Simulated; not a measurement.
# GaP (F-43m): least direct gap against volume

The cell of GaP (F-43m) is scaled evenly and the response computed anew at each volume, on one mesh.

Symmetry: F-43m, No. 216, cubic system. Conventional cell: a = 5.451 Å, b = 5.451 Å, c = 5.451 Å, α = 90.00°, β = 90.00°, γ = 90.00°. Around Ga on site a lie 4 P at 2.36 Å. P on site c has 4 Ga at 2.36 Å as nearest neighbours.

Method: PBE, independent particles, k-mesh 8×8×8 with interpolation inside its cells, Gaussian parameter 0.1 eV.

Launch of the response step: `dft run input.yaml --threads 4 --pin off --max-ram 8192MiB --backend cpu --events-out ev --progress --plain --runs-dir out`. The series took 24 s in all, on 4 threads of Intel(R) Xeon(R) CPU @ 2.60GHz (Ice Lake), on a shared host.

| V/V₀ | V (Å³, primitive cell) | least direct gap (eV) |
| --- | --- | --- |
| 0.94 | 38.05 | 2.347 |
| 0.96 | 38.86 | 2.169 |
| 0.98 | 39.67 | 1.996 |
| 1.00 | 40.48 | 1.828 |
| 1.02 | 41.29 | 1.665 |
| 1.04 | 42.10 | 1.507 |
| 1.06 | 42.91 | ? |

For small changes the quantity should be close to linear in ln V.

Working, on the rows shown:

| x = ln(V/V₀) | y = least direct gap |
| --- | --- |
| -0.0618754 | 2.347 |
| -0.040822 | 2.169 |
| -0.0202027 | 1.996 |
| 0 | 1.828 |
| 0.0198026 | 1.665 |
| 0.0392207 | 1.507 |

Means: x̄ = -0.010646, ȳ = 1.9187. Σ(x − x̄)(y − ȳ) = -0.05945, Σ(x − x̄)² = 0.007154. Slope = -0.05945 / 0.007154 = -8.311; intercept = ȳ − slope · x̄ = 1.8302. The line misses the rows shown by at most 0.0028 eV.

What does the fit predict for the withheld row, and how well does it do?

At x = 0.058269 the line gives y = 1.3459 eV. The run gave 1.353 eV, so the extrapolation is off by 0.0071 eV, 0.7 % of the range in the table.

Between the rows on either side of x = 0 the slope is (1.665 − 1.996) / (0.019803 − (-0.020203)) = -8.274. That is a volume deformation potential of -8.3 eV: the least direct gap on this mesh widens by 83 meV for each per cent of compression. PBE gaps are as a rule too small. Spin-orbit coupling is left out.
